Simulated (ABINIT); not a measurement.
# NaF (Villiaumite): Bethe-Salpeter spectra with ABINIT, part 3 of 3

How far does the k mesh set the exciton binding of NaF (Villiaumite)?

ABINIT 10.8.3; PBE and many-body steps on it, plane waves. Known limits of the many-body steps: not at the basis limit; bindings not settled in the k mesh.

So far. Step 12 (Empty states on the mesh, 12×12×12 mesh, 22 bands): On this mesh the gap is 6.409 eV.

The database entry behind the starting cell differs from later determinations by our own check (0.1 to 0.3 % short, probably kX units), so it need not match the best structure at ambient conditions.

**13. Denser, shifted k mesh (12×12×12)**

This step: Bethe-Salpeter equation on PBE with a scissors shift, plane waves, norm-conserving pseudopotentials.

File run.abi:

```
acell 3*1.0 Angstrom
rprim 
  0.000000000000 2.310000000000 2.310000000000
  2.310000000000 0.000000000000 2.310000000000
  2.310000000000 2.310000000000 0.000000000000
ntypat 2
znucl 11 9
natom 2
typat 1 2
xred 
  0.000000000000 0.000000000000 0.000000000000
  0.500000000000 0.500000000000 0.500000000000
pp_dirpath "pseudos"
pseudos "Na.upf, F.upf"
ecut 38
ngkpt 12 12 12
nshiftk 1
shiftk 0.11 0.21 0.31
kptopt 3
chksymbreak 0
istwfk *1
occopt 1
irdwfk 1
optdriver 99
bs_calctype 1
mbpt_sciss 4.175 eV
bs_loband 6
nband 10
bs_exchange_term 1
bs_coulomb_term 21
bs_coupling 0
bs_algorithm 2
bs_freq_mesh 0 17 0.1 eV
zcut 0.15 eV
ecuteps 3
ecutwfn 19
inclvkb 2
mdf_epsinf 1.88
irdden 1
bs_haydock_niter 300
bs_haydock_tol -0.02 0
indata_prefix "in"
outdata_prefix "out"
tmpdata_prefix "tmp"
```

Run with:

```console
$ OMP_NUM_THREADS=1 mpirun -n 4 abinit run.abi > log
```

Numbers of over 12 decimals in the logs are rounded to 6 here.

Log:

```text
.Version 10.8.3 of ABINIT. v10.8.2 released Aug 2026.

 Symmetries : space group Fm -3 m (#225); Bravais cF (face-center cubic)
[... echo of the input left out ...]
== DATASET  1 ==================================================================
-   mpi_nproc: 4, omp_nthreads: 1 (-1 if OMP is not activated)

--- !DatasetInfo
iteration_state: {dtset: 1, }
dimensions: {natom: 2, nkpt: 1728, mband: 10, nsppol: 1, nspinor: 1, nspden: 1, mpw: 673, }
cutoff_energies: {ecut:  19.0, pawecutdg:  -1.0, }
[...]
0.1000   1.4847   0.0001   1.3486   0.0000   1.4740   0.0001
   0.2000   1.4849   0.0003   1.3487   0.0001   1.4741   0.0003
[...]
0.8000   1.4877   0.0011   1.3496   0.0004   1.4767   0.0010
   0.9000   1.4885   0.0013   1.3499   0.0004   1.4775   0.0012

== END DATASET(S) ==============================================================
================================================================================

 -outvars: echo values of variables after computation  --------
           etotal      0.0000000000E+00
            nband          10
             nkpt        1728
          spgroup         225
 [... the other variables as echoed above ...]

 Calculation completed.
```

The job ended after 20 min (4 MPI ranks of Intel Xeon Platinum 8488C (Sapphire Rapids), shared host; peak memory 5.3 GiB).

This step gave:

| Quantity | Value |
| --- | --- |
| direct gap of the transition levels | 10.58 eV |
| transitions in the window | 10368 |
| Coulomb term of one mesh cell | 0.6244 eV |

**14. Screening cutoff above the file's**

Changes to run.abi since step 13:

```diff
@@ -15,6 +15,6 @@
 ecut 38
-ngkpt 12 12 12
+ngkpt 6 6 6
 nshiftk 1
-shiftk 0.11 0.21 0.31
-kptopt 3
+shiftk 0 0 0
+kptopt 1
 chksymbreak 0
@@ -29,14 +29,11 @@
 bs_exchange_term 1
-bs_coulomb_term 21
+bs_coulomb_term 11
 bs_coupling 0
-bs_algorithm 2
-bs_freq_mesh 0 17 0.1 eV
+bs_algorithm 1
+bs_freq_mesh 0 14 0.1 eV
 zcut 0.15 eV
-ecuteps 3
+ecuteps 26.4
 ecutwfn 19
 inclvkb 2
-mdf_epsinf 1.88
-irdden 1
-bs_haydock_niter 300
-bs_haydock_tol -0.02 0
+irdscr 1
 indata_prefix "in"
```

Log:

```text
.Version 10.8.3 of ABINIT. v10.8.2 released Aug 2026.

 Symmetries : space group Fm -3 m (#225); Bravais cF (face-center cubic)
[... echo of the input left out ...]
== DATASET  1 ==================================================================
-   mpi_nproc: 4, omp_nthreads: 1 (-1 if OMP is not activated)

--- !DatasetInfo
iteration_state: {dtset: 1, }
dimensions: {natom: 2, nkpt: 16, mband: 10, nsppol: 1, nspinor: 1, nspden: 1, mpw: 680, }
cutoff_energies: {ecut:  19.0, pawecutdg:  -1.0, }
electrons: {nelect:   1.60000000E+01, charge:   0.00000000E+00, occopt:   1.00000000E+00, tsmear:   1.00000000E-02, }

 Exciton: Calculation of dielectric properties by solving the Bethe-Salpeter equation
 in frequency domain and reciprocal space on a transitions basis set.
 Based on a program developed by L. Reining, V. Olevano, F. Sottile,
 S. Albrecht, and G. Onida. Incorporated in ABINIT by M. Giantomassi.

.Using double precision arithmetic ; gwpc =  8

[... cell and pseudopotentials left out ...]
--------------------------------------------------------------------------------

 ==== K-mesh for the wavefunctions ====
 Number of points in the irreducible wedge :    16
[... list of points left out ...]
 Together with 48 symmetry operations and time-reversal symmetry
 yields   216 points in the full Brillouin Zone.

 ==== Q-mesh for the screening function ====
 Number of points in the irreducible wedge :    16
[... list of points left out ...]
 Together with 48 symmetry operations and time-reversal symmetry
 yields   216 points in the full Brillouin Zone.

 vcoul_init : cutoff-mode = AUXILIARY_FUNCTION
 q-points for optical limit:   1
     1)      0.000010    0.000020    0.000030
 setmesh: FFT mesh size selected  =    24x   24x   24
[...]
average of density, n =  0.095910
 r_s =    1.3552
 omega_plasma =   29.8736 [eV]

. Writing resonant excitonic Hamiltonian on file out_BSR; file size=   0.01 [Gb].
 Direct diagonalization of the resonant excitonic Hamiltonian, Matrix size= 1296
. Using LAPACK sequential version.
 Excitonic eigenvalues in eV up to n=   32
   8.73191   8.74201   8.74289   9.63553   9.64118   9.64166  10.02344  10.03033
  10.03119  10.08684  10.08753  10.16685  10.16747  10.17383  10.33589  10.33601
  10.33603  10.33785  10.33787  10.53897  10.53915  10.53990  10.54880  10.54895
  10.55138  10.55469  10.62246  10.62252  10.62252  10.64307  10.64417  10.64434

 First excitonic eigenvalue=    8.73 [eV]
 Last  excitonic eigenvalue=   22.05 [eV]

 GW  direct gap      10.56  0.00 [eV]
 EXC direct gap       8.73  0.00 [eV]
 EXC binding energy   1.83  0.00 [eV]

 Excitonic eigenvalues up to the GW energy gap [eV]
  1 (  8.73  0.00)
  2 (  8.74  0.00)
  3 (  8.74  0.00)
[...]
25 ( 10.55  0.00)
 26 ( 10.55  0.00)

 Macroscopic dielectric function:
 omega [eV] <KS_RPA_nlf>  <GW_RPA_nlf>  <BSE>
   0.0000   1.4818   0.0000   1.3467   0.0000   1.4520   0.0000
   0.1000   1.4819   0.0001   1.3467   0.0000   1.4521   0.0001
   0.2000   1.4820   0.0003   1.3467   0.0001   1.4522   0.0002
[...]
0.8000   1.4848   0.0011   1.3477   0.0004   1.4545   0.0009
   0.9000   1.4856   0.0013   1.3480   0.0004   1.4552   0.0011

 Writing KS-RPA macroscopic dielectric function without local fields to file: out_RPA_NLF_MDF
 Writing GW-RPA macroscopic dielectric function without local fields to file: out_GW_NLF_MDF
 Writing EXC Macroscopic dielectric function to file: out_EXC_MDF

== END DATASET(S) ==============================================================
================================================================================

 -outvars: echo values of variables after computation  --------
           etotal      0.0000000000E+00
            nband          10
             nkpt          16
          spgroup         225
 [... the other variables as echoed above ...]

 Calculation completed.
```

Elapsed: 58 s, on 4 MPI ranks; peak memory 0.47 GiB.

The run ended normally, though the input holds a fault or crude settings.

The fault put into this input: screening cutoff above the file's.

**15. The runs together**

Times are wall times on 4 MPI ranks of Intel Xeon Platinum 8488C (Sapphire Rapids), shared host, good to a factor of about two.

```tsv
run	mesh	transitions	broadening (eV)	direct gap (eV)	lowest state (eV)	binding (eV)	mesh cell's term (eV)	tallest peak (eV)	height	time
excitons	6×6×6	1296	0.15	10.565	8.662	1.903	1.301	8.70	4.85	27 s
triplet (no exchange term)	6×6×6	1296	0.15	10.565	8.581	1.984	1.301	-	-	26 s
beyond Tamm-Dancoff	6×6×6	1296	0.15	10.565	8.660	1.905	1.301	8.70	4.86	1.9 min
model screening	6×6×6	1296	0.15	10.565	-	-	1.249	8.80	4.78	20 s
denser, shifted k mesh (8×8×8)	8×8×8	3072	0.15	10.609	-	-	0.937	8.80	5.96	1.9 min
denser, shifted k mesh (12×12×12)	12×12×12	10368	0.15	10.585	-	-	0.624	8.80	6.09	20 min
```

**16. Summary of results**

```json
{"excitons": "lowest state 8.662 eV (not settled in the k mesh)", "triplet (no exchange term)": "lowest state 8.581 eV (not settled in the k mesh)", "beyond Tamm-Dancoff": "lowest state 8.660 eV (not settled in the k mesh)", "model screening": "tallest peak 8.8 eV", "denser, shifted k mesh (8×8×8)": "tallest peak 8.8 eV", "denser, shifted k mesh (12×12×12)": "tallest peak 8.8 eV"}
```

In words: On the 6×6×6 mesh the lowest exciton lies at 8.662 eV, 1.903 eV below the direct gap; one cell of the mesh carries a screened Coulomb term of 1.30 eV, so this binding is not shown settled. Triplet (no exchange term), against «excitons (6×6×6)»: the lowest state moves by −0.081 eV (keys changed: bs_exchange_term and bs_freq_mesh). Triplets are dark. Beyond Tamm-Dancoff, against «excitons (6×6×6)»: the lowest state stays within 0.01 eV (keys changed: bs_coupling and bs_freq_mesh). Model screening, against «excitons (6×6×6)»: the tallest peak goes from 8.70 eV to 8.80 eV (keys changed: bs_coulomb_term, bs_algorithm, irdscr, mdf_epsinf, irdden, bs_haydock_niter and bs_haydock_tol). Denser, shifted k mesh (8×8×8), against «model screening (6×6×6)»: the tallest peak stays (keys changed: ngkpt, shiftk, kptopt and ecuteps). Denser, shifted k mesh (12×12×12), against «denser, shifted k mesh (8×8×8)»: the tallest peak stays (keys changed: ngkpt). For «beyond Tamm-Dancoff» the program prints the energy to 0.01 eV alone, so further digits and smaller shifts mean nothing. A rigid shift treats all transitions alike. In the G0W0 table the openings from the upper filled bands to the empty bands at the same k run from +4.18 to +4.43 eV (median +4.43), where the shift is +4.17 eV, so peaks stand off by such differences. Lines within a few meV of each other can be one level split by numerical noise, or distinct levels. Screening is static and electronic alone, and only transitions inside the band window count.

[Paths, hosts, dates, memory and timing lines, banners, echoed tables and standing remarks are left out of the program output.]

[Logs are printed without paths, hosts, clocks, repeated set-up lines and the standing remarks that a program may print on its own settings, such as how far it seeks lower states.]

[Runs of the session that timed out or met a known fault of the program may be left out.]

[Hosts, paths, dates, database ids (printed as entryN), source tags and the programs' standing remarks are cut or masked in the printed files.]

[G0W0 gaps are taken among the corrected bands and points alone; a level outside them can change the order at an edge.]

[Where the unnamed code stands beside ABINIT at settings called matched, ABINIT's density can come from a denser mesh and the files from another edition; pairs whose starting gaps differed by over 0.03 eV were left out, so agreement reads better than it is.]
